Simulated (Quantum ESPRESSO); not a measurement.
# HfO2: pressure against volume, fitted and tested on a withheld row

System: HfO2, 1 Hf and 2 O in the cell, space group Fm-3m. From the study “HfO2 (Fm-3m): from Born charge to LO-TO splitting”.

Method: DFT PBE, scalar-relativistic, plane waves, PseudoDojo norm-conserving pseudopotentials (Quantum ESPRESSO 7.5). Settings shared by all rows: cutoff 92 Ry, 8×8×8 k-mesh, fixed occupations, SCF threshold 1.00e-12 Ry.

Each row is one run; the cell is scaled evenly and the fractional positions agree within 0.0002.

The table, with one value held back (times on 4 MPI ranks of Arm Neoverse V1, shared host):

| volume (Å³/atom) | pressure (GPa) | time |
| --- | --- | --- |
| 10.27 | 17.47 | 18 s |
| 10.598 | 8.05 | 19 s |
| 10.926 | 0.00 | 18 s |
| 11.253 | ? | 26 s |
| 11.581 | -12.76 | 25 s |

Fit the rows given and predict the pressure at volume = 11.253 Å³/atom.

**Law.** The bulk modulus is B = −dP/d ln V, and it changes with volume, so the pressure is fitted as a parabola in u = ln(V/10.926). In symbols, P = c0 + c1 u + c2 u², with pressure in GPa.

**Fit.** Least squares on 4 rows gives c0 = -0.020995, c1 = -249.556 and c2 = 529.254.

| volume (Å³/atom) | u | computed | fit | computed − fit |
| --- | --- | --- | --- | --- |
| 10.27 | -0.061918 | 17.47 | 17.460 | 0.010 |
| 10.598 | -0.03048 | 8.05 | 8.077 | -0.027 |
| 10.926 | 0 | 0.00 | -0.021 | 0.021 |
| 11.581 | 0.058221 | -12.76 | -12.756 | -0.004 |

At V = 10.926, where u = 0, the slope gives B = −dP/d ln V = 250 GPa. The fit crosses zero pressure at u = -8.4e-5, V = 10.93 Å³/atom.

**Prediction.** At volume = 11.253 Å³/atom, u = 0.029489, so the law predicts -6.920 GPa. The computed value is -6.88 GPa, 0.040 above the prediction (0.6 % of it). The row lies between fitted rows, so this is an interpolation.

[Hosts, paths, dates, database ids (printed as entryN), source tags and the programs' standing remarks are cut or masked in the printed files.]
